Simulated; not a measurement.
# Monolayer Al2O3: surface electronic structure

Wanted: the bands by layer, the work function or ionisation potential, and valence spectra of monolayer Al2O3.

Calculated with an electronic-structure code; DFT, PBEsol, plane-wave PAW, default files, scalar-relativistic, in the first sound run; inputs show where later runs differ.

Most raw output is cut from this account.

**1. Set-up**

Symmetry: P-6m2, No. 187, hexagonal system. The conventional cell has a = 2.884 Å, b = 2.884 Å, c = 9.337 Å, α = 90.00°, β = 90.00°, γ = 120.00°. Nearest to Al lie 6 O at 1.80 to 2.18 Å. O has 3 Al at 1.80 Å nearest. Nearest to O lie 6 Al at 2.18 Å. Farther neighbours and most contacts between anions are not listed.

**2. The crystal that the slab is cut from**

The crystal itself, as given and without relaxation, is the reference for what the surface changes.

input.yaml

```yaml
crystal:
  lattice:
    - [2.8843249483, 0.0, 0.0]
    - [-1.4421624742, 2.497898678, 0.0]
    - [0.0, 0.0, 9.33675446]
  atoms:
    - { symbol: Al, position: [0.0, 0.0, 0.85000767] }
    - { symbol: Al, position: [0.0, 0.0, 0.14999233] }
    - { symbol: O, position: [0.3333333333, 0.6666666667, 0.77768308] }
    - { symbol: O, position: [0.6666666667, 0.3333333333, 0.0] }
    - { symbol: O, position: [0.3333333333, 0.6666666667, 0.22231692] }
kpoints:
  mp_grid: { grid: [12, 12, 4] }
scf:
  occupations: { method: fermi_dirac, width: 0.02 }
  n_extra_bands: 4
hamiltonian:
  xc: pbesol
  pseudopotentials: { kind: paw }
output:
  forces: true
  stress: true
```

Command:

```
$ dft run input.yaml --threads 2 --pin off --max-ram 4096MiB --backend cpu --events-out ev --progress --plain --runs-dir out
```

It took 3.3 s on 2 threads of Arm Neoverse V1, shared host; peak memory 0.35 GiB.

This step gave:

```yaml
free_energy: -2738.2455 eV
fermi_energy: 4.234 eV
gap_by_band_count: 4.757 eV
symmetry_operations: 12
pressure: -2.926 GPa
```

The largest force, 0.13 eV/Å, shows that the atoms would still move at this level, mesh and basis. At -2.9 GPa the cell is away from the equilibrium volume of this level: left free, it would shrink.

**3. Relaxation**

System of this step: Al2O3. The cell holds 5 atoms: 3 O and 2 Al. Cell: a = 2.884 Å, b = 2.884 Å, c = 19.151 Å, α = 90.0°, β = 90.0°, γ = 120.0°. It derives from Al2O3. How the cell was made: sheets cut from a layered crystal; 1 sheet. Regions: L1, 1 atom (1 O); L2, 1 atom (1 Al); L3, 1 atom (1 O); in, 1 atom (1 Al); rest, 1 atom (1 O). Vacuum lies along c.

The cut or typed positions aren't at rest, and spectra shift with geometry, so the relaxation comes first. A dispersion term is on.

input.yaml

```yaml
crystal:
  lattice:
    - [2.884324948, 0.0, 0.0]
    - [-1.442162474, 2.497898678, 0.0]
    - [0.0, 0.0, 19.1514369887]
  atoms:
    - { symbol: O, position: [0.333333333, 0.666666667, 0.608384478] }
    - { symbol: Al, position: [0.0, 0.0, 0.57312462] }
    - { symbol: O, position: [0.666666667, 0.333333333, 0.5] }
    - { symbol: Al, position: [0.0, 0.0, 0.42687538] }
    - { symbol: O, position: [0.333333333, 0.666666667, 0.391615522] }
kpoints:
  mp_grid: { grid: [12, 12, 1] }
scf:
  occupations: { method: fermi_dirac, width: 0.02 }
  n_extra_bands: 8
hamiltonian:
  xc: pbesol
  pseudopotentials: { kind: paw }
  dispersion: d3bj
output:
  forces: true
  write_potential: true
  volumetric_format: []
relax:
  f_tol: 0.03
  max_steps: 45
```

The job ended after 8.2 s (2 threads; peak memory 0.35 GiB).

Step by step:

```csv
step,energy less that of the first step (eV),largest force component (eV/Å)
1,0.0000,0.1568
2,-0.0062,0.0549
3,-0.0064,0.0207
```

Forces are held to the 12 operations that the run works with; a distortion that breaks them can't arise in this run.

The atoms that moved most (Å):

```csv
atom,dx,dy,dz,length
O5,0.000,0.000,0.024,0.024
O1,0.000,0.000,-0.024,0.024
Al4,0.000,0.000,0.018,0.018
Al2,0.000,0.000,-0.018,0.018
```

The relaxed structure:

```cif
data_structure
_symmetry_space_group_name_H-M 'P 1'
_symmetry_Int_Tables_number 1
_cell_length_a 2.8843
_cell_length_b 2.8843
_cell_length_c 19.1514
_cell_angle_alpha 90.000
_cell_angle_beta 90.000
_cell_angle_gamma 120.000
_cell_volume 137.98
loop_
_atom_site_label
_atom_site_type_symbol
_atom_site_fract_x
_atom_site_fract_y
_atom_site_fract_z
_atom_site_occupancy
O1 O 0.33333 0.66667 0.60712 1
Al2 Al 0.00000 0.00000 0.57220 1
O3 O 0.66667 0.33333 0.50000 1
Al4 Al 0.00000 0.00000 0.42780 1
O5 O 0.33333 0.66667 0.39288 1
```

Numbers from this step:

| Property | Result |
| --- | --- |
| free energy | -2738.8384 eV |
| Fermi energy | -0.9820 eV |
| gap on the k-mesh | 4.821 eV |
| ionisation potential, upper face | 8.411 eV |
| upper vacuum level less the lowest empty level (Kohn–Sham affinity) | 3.589 eV |
| ionisation potential, lower face | 8.411 eV |

The relaxation ends 1.3 meV an atom lower, with a largest force component of 0.021 eV/Å.

**4. Layer-resolved bands, DOS and potential**

The main run: bands along the zone's path, the projected DOS and the planar potential.

input.yaml

```yaml
crystal:
  lattice:
    - [2.8843249482, 0.0, 0.0]
    - [-1.4421624741, 2.4978986779, 0.0]
    - [0.0, 0.0, 19.1514369887]
  atoms:
    - { symbol: O, position: [0.3333333333, 0.6666666667, 0.6071184803] }
    - { symbol: Al, position: [0.0, 0.0, 0.5722032679] }
    - { symbol: O, position: [0.6666666667, 0.3333333333, 0.5] }
    - { symbol: Al, position: [0.0, 0.0, 0.4277967321] }
    - { symbol: O, position: [0.3333333333, 0.6666666667, 0.3928815197] }
kpoints:
  mp_grid: { grid: [12, 12, 1] }
scf:
  occupations: { method: fermi_dirac, width: 0.02 }
  n_extra_bands: 8
hamiltonian:
  xc: pbesol
  pseudopotentials: { kind: paw }
output:
  forces: true
  write_potential: true
  volumetric_format: []
  efg: { contact_densities: true }
  dos:
    projected: true
    de: 0.05
    e_range: [-30, 12]
    method: { smearing: { sigma: 0.12, scheme: gaussian } }
  eigenstates:
    kpoints:
      - [0.33333333, 0.33333333, 0.0]
      - [0.31666667, 0.31666667, 0.0]
      - [0.3, 0.3, 0.0]
      - [0.28333333, 0.28333333, 0.0]
      - [0.26666667, 0.26666667, 0.0]
      - [0.25, 0.25, 0.0]
      # [... 40 more points ...]
      - [0.36666667, 0.26666667, 0.0]
      - [0.35, 0.3, 0.0]
    e_range: [-8.0, 6.0]
    unfold:
      supercell_matrix: [[1, 0, 0], [0, 1, 0], [0, 0, 1]]
      layers:
        axis: 3
        edges: [0.182754, 0.427527, 0.463438, 0.536562, 0.572473, 0.817246]
```

The job ended after 12 s (2 threads; peak memory 0.38 GiB).

This step gave:

| Property | Result |
| --- | --- |
| free energy | -2738.2489 eV |
| Fermi energy | -0.9822 eV |
| zero of energy | valence-band maximum |
| share of occupied states in no projected shell | 0.0088 of the occupied states in the window |
| upper vacuum level less the lowest empty level (Kohn–Sham affinity) | 3.590 eV |

A(k,E), total over k along the path and E. Zero: valence-band maximum.

Values in eV⁻¹, 12 rows by 16 columns, each cell a mean:
```
0.0 0.0 0.2 0.8 0.5 1.7 1.7 1.8 1.1 0.3 0.9 0.9 0.8 0.6 0.0 0.0
0.0 0.0 0.0 0.1 0.7 0.1 0.1 0.1 0.5 0.7 0.0 0.0 0.0 0.0 0.0 0.0
0.0 0.0 0.0 0.0 0.1 0.8 0.6 0.7 0.4 0.0 0.0 0.0 0.0 0.0 0.0 0.0
0.0 0.0 0.0 0.0 0.0 0.0 0.3 0.1 0.0 0.0 0.0 0.0 0.0 0.0 0.0 0.0
0.0 0.0 0.0 0.0 0.0 0.0 0.0 0.0 0.0 0.0 0.0 0.0 0.0 0.0 0.0 0.0
0.0 0.0 0.0 0.0 0.0 0.0 0.0 0.0 0.0 0.0 0.0 0.0 0.0 0.0 0.0 0.0
0.0 0.0 0.0 0.0 0.1 0.1 0.1 0.1 0.1 0.0 0.0 0.0 0.0 0.0 0.0 0.0
0.8 1.6 1.7 1.5 1.4 1.8 2.5 2.2 1.6 1.4 1.6 1.6 1.4 1.3 1.2 0.8
1.6 1.0 0.8 1.4 2.6 3.6 3.6 3.9 2.7 2.1 1.8 1.4 1.7 2.1 1.7 1.7
0.9 1.2 2.5 2.1 1.9 1.5 0.8 1.0 2.0 2.2 1.8 2.2 2.1 1.7 0.9 0.9
1.8 1.7 0.7 1.2 1.0 0.1 0.0 0.0 0.4 0.9 1.0 0.4 0.1 0.4 2.0 1.9
1.6 1.3 2.0 1.3 0.9 0.8 1.0 0.8 0.9 1.2 1.3 0.5 0.9 0.8 0.5 1.4
```
Columns: k along the path (Å⁻¹) from 0 to 3.44; rows upwards: E (eV) from -5.26 to 8.14.

A(k,E), top over k along the path and E. Zero: valence-band maximum.

Ten even steps from '0' (0.00 eV⁻¹) to '9' (2.39 eV⁻¹), each cell a mean:
```
000000001431013420000000000000
000000000013432000000000000000
000000000000000000000000000000
000000000000000000000000000000
000000000000000000000000000000
000000000000100000000000000000
000000000000000000000000000000
000000000000000000000000000000
000000000000000000000000000000
000000000000000000000000000000
000000000000000000000000000000
000000000000000000000000000000
000000000000000000000000000000
122221212122222121120000012211
012212122222222122334455422110
310001112349995332100011110123
001343343662226622332333223100
122013334210001144233322320121
001430121000000001300000012100
543001200000000000021000000345
111121000000000000100222221111
111121110101110011120000000011
```
Columns: k along the path (Å⁻¹) from 0 to 3.44; rows upwards: E (eV) from -5.26 to 8.14.

A(k,E), middle over k along the path and E. Zero: valence-band maximum.

Ten even steps from '0' (0.00 eV⁻¹) to '9' (2.06 eV⁻¹), each cell a mean:
```
000003200111001100002444420000
000000120001110001442000000000
000000012000000013000000000000
000000001200000220000000000000
000000000130002100000000000000
000000000002320000000000000000
000000000000000000000000000000
000000000000000000000000000000
000000000000000000000000000000
000000000000000000000000000000
000000000000000000000000000000
000000000000000000000000000000
000000000000000000000000000000
111121212222222121220000011111
011212236889998655545433211100
320002320113331110000123320123
001331011221112222100001124200
122013101220001201134543510121
001210014100000020100000022000
011000140000000002011000001310
442112400000000001400111111244
111253222323332322251000000011
```
Columns: k along the path (Å⁻¹) from 0 to 3.44; rows upwards: E (eV) from -5.26 to 8.14.

Peaks of A(k,E) at the labelled points: for each region the eleven nearest the zero at most, each over 6 % of that point's highest, and the highest may be left out; weight and spread sum the levels within three half widths or 0.3 eV, so near peaks share levels. Peaks of the spectral function, the first 40 of 70 rows:

```csv
point,weight on,E (eV),A (1/eV),weight near the peak,rms spread of levels (eV)
K,total,-5.16,6.393,1,0
K,total,-4.24,6.601,2,0.11
K,total,-4.02,6.915,3,0.169
K,total,-3.84,6.86,2,0.097
K,total,-2.86,6.293,1,0
K,total,-1.3,6.565,2,0.099
K,total,-1.12,6.669,2,0.099
K,total,-0.02,6.37,1,0
K,top,-5.16,1.83,0.286,0
K,top,-4.24,0.692,0.536,0.078
K,top,-4.02,3.045,0.992,0.126
K,top,-3.84,3.093,0.913,0.097
K,top,-2.86,2.031,0.322,0
K,top,-1.3,1.427,0.611,0.093
K,top,-1.12,2.631,0.611,0.093
K,top,-0.02,2.257,0.355,0
K,middle,-5.16,1.408,0.219,0
K,middle,-4.24,4.271,0.703,0.025
K,middle,-2.86,2.066,0.329,0
K,middle,-1.32,2.901,0.494,0.041
K,middle,-0.02,1.374,0.216,0
Γ,total,-5.02,6.365,1,0
Γ,total,-2.1,6.535,1,0
Γ,total,-1.54,13.04,4,0.138
Γ,total,-1.28,12.93,4,0.138
Γ,total,-0.6,12.8,2,0
Γ,total,-0.26,6.582,1,0
Γ,total,4.82,6.371,1,0
Γ,total,7.3,6.463,2,0.111
Γ,total,7.54,6.486,2,0.111
Γ,top,-5.02,0.938,0.147,0
Γ,top,-2.1,2.485,0.381,0
Γ,top,-1.54,4.372,1.611,0.135
Γ,top,-1.28,6.04,1.611,0.135
Γ,top,-0.6,1.918,0.291,0
Γ,top,-0.26,2.093,0.324,0
Γ,top,4.82,1.06,0.166,0
Γ,top,7.3,2.713,0.769,0.11
Γ,top,7.54,2.254,0.769,0.11
Γ,middle,-5.02,2.552,0.401,0
```

The DOS has structure finer than the step of the table below, so its rows give means over 1 eV, whole bins alone (the curve runs from -20.5 to 11.6 eV). Peaks (eV: height): total -16.2: 7.00, -2.8: 5.03, -2.0: 5.70, -0.7: 5.34; O 2p -4.3: 2.85, -2.8: 4.22, -2.0: 5.13, -0.7: 5.10; Al 3p 9.3: 1.48, 10.0: 0.795, 10.6: 1.18, 11.0: 1.44; Al 3s -5.6: 0.524, 9.1: 1.10, 9.6: 1.19, 10.6: 0.571; O 2s -16.2: 6.17.

The DOS by E, zero at the valence-band maximum; means over each step; values in states/eV/cell:

```csv
E (eV),total,O 2p,Al 3p,Al 3s,O 2s
-19,0.137,0.00171,0.0202,0.0373,0.0770
-18,0.797,0.0122,0.201,0.107,0.476
-17,2.61,0.0329,0.551,0.130,1.89
-16,2.46,0.0115,0.290,0.0355,2.11
-15,0,0,0,0,0
-14,0,0,0,0,0
-13,0,0,0,0,0
-12,0,0,0,0,0
-11,0,0,0,0,0
-10,0,0,0,0,0
-9,0,0,0,0,0
-8,0,0,0,0,0
-7,0,0,0,0,0
-6,1.33,0.945,0.124,0.219,0.0326
-5,2.10,1.51,0.235,0.229,0.110
-4,2.17,1.65,0.316,0.0980,0.0780
-3,2.89,2.40,0.326,0.0831,0.0539
-2,3.90,3.50,0.258,0.0371,0.0544
-1,3.56,3.40,0.0704,0.00949,0.0248
0,2.06,2.00,0.0199,0.00303,0.0102
1,0,0,0,0,0
2,0,0,0,0,0
3,0,0,0,0,0
4,7.5e-6,0,0,3.5e-6,0
5,0.0967,0.0132,0.00876,0.0381,0.0283
6,0.167,0.0334,0.0273,0.0483,0.0437
7,0.414,0.0900,0.107,0.0924,0.0822
8,1.52,0.256,0.569,0.263,0.191
9,2.86,0.267,0.984,0.616,0.264
10,2.43,0.170,0.553,0.504,0.120
11,2.81,0.168,0.951,0.257,0.0766
```

Simulated valence spectra by photon energy, shown to 13 eV, since a deeper line would dwarf them at some energies; the 100 % can be that line's tail at the edge; this run's widths, added to any smearing of the DOS itself: Gaussian 0.15 eV, Lorentzian 0.05 eV plus 0.08 an eV of depth. Table of intensity by binding energy, zero at the valence-band maximum; values in % of the maximum within 13 eV:

```csv
binding energy (eV),40.8 eV,100 eV,1486.7 eV,9251.7 eV
-1,1.41,1.47,2.60,2.20
0,58.1,57.7,54.1,16.7
1,72.0,72.1,72.8,28.0
2,85.9,86.1,96.5,48.1
3,54.0,55.2,79.8,60.1
4,32.9,34.3,61.3,55.1
5,33.4,35.9,86.9,98.3
6,18.2,19.3,46.2,56.6
7,2.45,2.72,8.43,10.1
8,1.07,1.31,5.93,7.27
9,0.669,0.945,6.06,7.61
10,0.511,0.859,7.22,9.21
11,0.458,0.929,9.47,12.2
12,0.483,1.17,13.6,17.6
```

Maxima picked by a test of local sharpness, so broad peaks and shoulders can be missing; peaks within 0.45 eV of a curve's cut are left out. Valence peaks, by row:

```csv
photon energy (eV),binding energy (eV),height (% of the maximum within 13 eV),main shell,its share (%)
40.8,16.51,9.614,O 2s,89.44
40.8,5.41,36,O 2p,96.1
40.8,4.21,37.79,O 2p,96.98
40.8,3.66,35.01,O 2p,97.29
40.8,2.76,69.44,O 2p,98.41
40.8,1.91,89.09,O 2p,99.12
40.8,0.71,100,O 2p,99.61
40.8,0.16,78.92,O 2p,99.76
100,16.46,32.7,O 2s,95.08
100,5.36,38.14,O 2p,90.42
100,4.21,39.48,O 2p,92.1
100,3.66,36.31,O 2p,92.84
100,2.76,70.47,O 2p,95.93
100,1.91,89.17,O 2p,97.63
100,0.71,100,O 2p,98.83
100,0.16,78.46,O 2p,99.25
1487,16.46,447.2,O 2s,97.66
1487,5.06,88.24,O 2s,37.17
1487,4.21,71.13,O 2p,44.32
1487,3.71,64.24,O 2p,45.18
1487,2.81,90.78,O 2p,62.92
1487,1.96,97.88,O 2p,75.51
1487,0.71,100,O 2p,85.67
1487,0.16,74.34,O 2p,90.22
9252,16.46,581,O 2s,97.44
9252,5.46,99.93,Al 3s,62.37
9252,5.11,100,Al 3s,51.47
9252,4.26,63.8,O 2s,50.13
9252,3.71,58.2,O 2s,47.5
9252,2.91,61.47,O 2s,42.42
9252,2.26,52.78,O 2s,49.83
9252,0.71,37.58,O 2p,49.42
```

From the valence-band maximum. Planar mean, electrostatic potential against z:

z (Å), planar mean, electrostatic potential (eV) and a bar from the least value:
```
        0        8.4 ##############################
        1        8.4 ##############################
        2        8.4 ##############################
        3        8.4 ##############################
        4        8.4 ##############################
        5        8.4 ##############################
        6        8.3 ##############################
        7        2.4 ###################
        8       -7.6 
        9       -2.3 ##########
       10       -2.8 #########
       11       -5.8 ###
       12       -1.1 ############
       13        8.2 ##############################
       14        8.4 ##############################
       15        8.4 ##############################
       16        8.4 ##############################
       17        8.4 ##############################
       18        8.4 ##############################
       19        8.4 ##############################
```

The intensity has structure finer than the step of the table below, so its rows give means over 1 eV, whole bins alone (the curve runs from -20.5 to 1.41 eV). Peaks (eV: height): O K -1.9: 87.9, -0.7: 99.6; O K, E along x -1.9: 106; O K, E along y -1.9: 106; O K, E along z -5.0: 41.7, -0.3: 186; Al K-beta -16.8: 89.1, -2.7: 99.7.

Shapes are the site's partial DOS without matrix elements, which overweights lines from ligand s bands. The intensity by emission energy less the core level's binding energy, zero at the valence-band maximum; means over each step; 7 of 9 lines; values in % of the unpolarised maximum:

```csv
emission energy less the core level's binding energy (eV),O K,"O K, E along x","O K, E along y","O K, E along z",Al K-beta,"Al K-beta, E along x","Al K-beta, E along y"
-19,0.199,0.132,0.132,0.332,25.6,31.2,31.2
-18,0.363,0.196,0.196,0.695,55.2,68.3,68.3
-17,0.513,0.238,0.238,1.06,84.6,102,102
-16,0.389,0.215,0.215,0.736,63.4,69.3,69.3
-15,0.244,0.197,0.197,0.339,25.1,26.9,26.9
-14,0.226,0.219,0.219,0.242,11.3,12.5,12.5
-13,0.254,0.263,0.263,0.235,6.59,7.30,7.30
-12,0.308,0.331,0.331,0.264,4.55,5.02,5.02
-11,0.398,0.434,0.434,0.324,3.62,3.92,3.92
-10,0.546,0.603,0.603,0.431,3.31,3.50,3.50
-9,0.816,0.911,0.911,0.626,3.58,3.67,3.67
-8,1.42,1.60,1.60,1.05,4.87,4.82,4.82
-7,3.59,4.17,4.17,2.43,9.86,9.46,9.46
-6,20.7,24.3,24.3,13.5,38.6,38.3,38.3
-5,34.3,34.3,34.3,34.2,67.0,64.2,64.2
-4,36.1,46.7,46.7,15.1,76.2,65.8,65.8
-3,55.2,64.8,64.8,35.9,87.0,75.0,75.0
-2,77.8,92.7,92.7,48.0,73.6,71.5,71.5
-1,79.8,68.3,68.3,103,30.2,26.3,26.3
0,50.4,18.1,18.1,115,12.1,9.05,9.05
```

Sums over each group's atoms; left-over states aren't shared out by site. Site centres, by row:

```csv
group,element,shell,occupied states,centre of occupied part (eV),centre up to the window's top (eV)
layer 1,O,2s,1.615,-15.78,-12.18
layer 1,O,2p,5.203,-2.325,-1.764
layer 2,Al,3s,0.4942,-8.677,3.105
layer 2,Al,3p,1.206,-9.447,1.626
layer 3,O,2s,1.685,-15.77,-12.53
layer 3,O,2p,5.049,-2.753,-1.702
inner group,Al,3s,0.4942,-8.677,3.105
inner group,Al,3p,1.206,-9.447,1.626
other layers,O,2s,1.615,-15.78,-12.18
other layers,O,2p,5.203,-2.325,-1.764
```

Recipe: projected DOS times atomic cross section and asymmetry factor (linear light, 54.7° from the polarisation), occupied states only, Fermi edge at 77 K, a Lorentzian width of 0.05 eV growing by 0.08 eV per eV of binding energy, and a resolution of 0.15 eV. Each atom is damped by exp[−depth/(λ cos θ)], θ = 30° from the normal, λ from the universal curve. Curves are cut 10 eV under the photon energy, above any shell that the free atom's threshold puts out of reach, or at the lower edge of the window: 20.5 eV at 40.8 eV, 20.5 eV at 100 eV, 20.5 eV at 1486.7 eV and 20.5 eV at 9251.7 eV. Matrix elements of the solid and inelastic losses aren't modelled, nor non-dipole terms, which matter above 3 keV.

How the area divides among the shells (%):

```csv
shell,40.8 eV,100 eV,1486.7 eV,9251.7 eV
O 2s,7.2,21.7,76.3,85.9
O 2p,91.4,75.8,16.4,3.1
Al 3s,0.5,0.9,5.7,10.5
Al 3p,0.9,1.6,1.6,0.5
```

Regions along c: top from 11.0 to 15.7 Å, middle from 8.9 to 10.3 Å. The top region's edge passes close to a layer, so the weights are only a guide.

States with weight above 0.08 nearest the zero at K of the zone, within the window kept, -5.5 to 8.4 eV (levels that the program groups as degenerate share a row):

```csv
E (eV),"weight, total","weight, top","weight, middle"
-5.16,1.00,0.29,0.22
-4.25,1.00,0.08,0.69
-4.03,1.00,0.46,0.01
-3.84,1.00,0.46,0.02
-2.85,1.00,0.32,0.33
-1.31,1.00,0.20,0.47
-1.11,1.00,0.41,0.02
-0.02,1.00,0.35,0.22
```

States with weight above 0.08 nearest the zero at Γ of the zone, within the window kept, -5.5 to 8.4 eV (levels that the program groups as degenerate share a row):

```csv
E (eV),"weight, total","weight, top","weight, middle"
-5.02,1.00,0.15,0.40
-2.10,1.00,0.38,0.07
-1.55,2.00,0.66,0.54
-1.27,2.00,0.95,0.00
-0.61,2.00,0.29,1.33
-0.25,1.00,0.32,0.25
4.82,1.00,0.17,0.49
7.31,1.00,0.42,0.09
7.53,1.00,0.34,0.20
8.39,1.00,0.17,0.03
```

States with weight above 0.08 nearest the zero at M of the zone, within the window kept, -5.5 to 8.4 eV (levels that the program groups as degenerate share a row):

```csv
E (eV),"weight, total","weight, top","weight, middle"
-4.43,1.00,0.36,0.22
-2.62,1.00,0.26,0.39
-2.25,1.00,0.22,0.37
-1.99,1.00,0.47,0.00
-1.05,1.00,0.22,0.53
-0.83,1.00,0.34,0.18
-0.57,1.00,0.38,0.12
7.68,1.00,0.05,0.67
```

The largest force component on a free atom is 0.060 eV/Å. The relaxation held a dispersion term that this run leaves out, so the two needn't agree; the term doesn't enter the levels.

[end of part 1 of 2]

[Logs are printed without paths, hosts, clocks, repeated set-up lines and the standing remarks that a program may print on its own settings, such as how far it seeks lower states.]

[Hosts, paths, dates, database ids (printed as entryN), source tags and the programs' standing remarks are cut or masked in the printed files.]

[Maps of the electrostatic potential energy from the program leave out the sawtooth potential of an applied field or a dipole correction, so their vacuum need not be flat; work functions include it.]
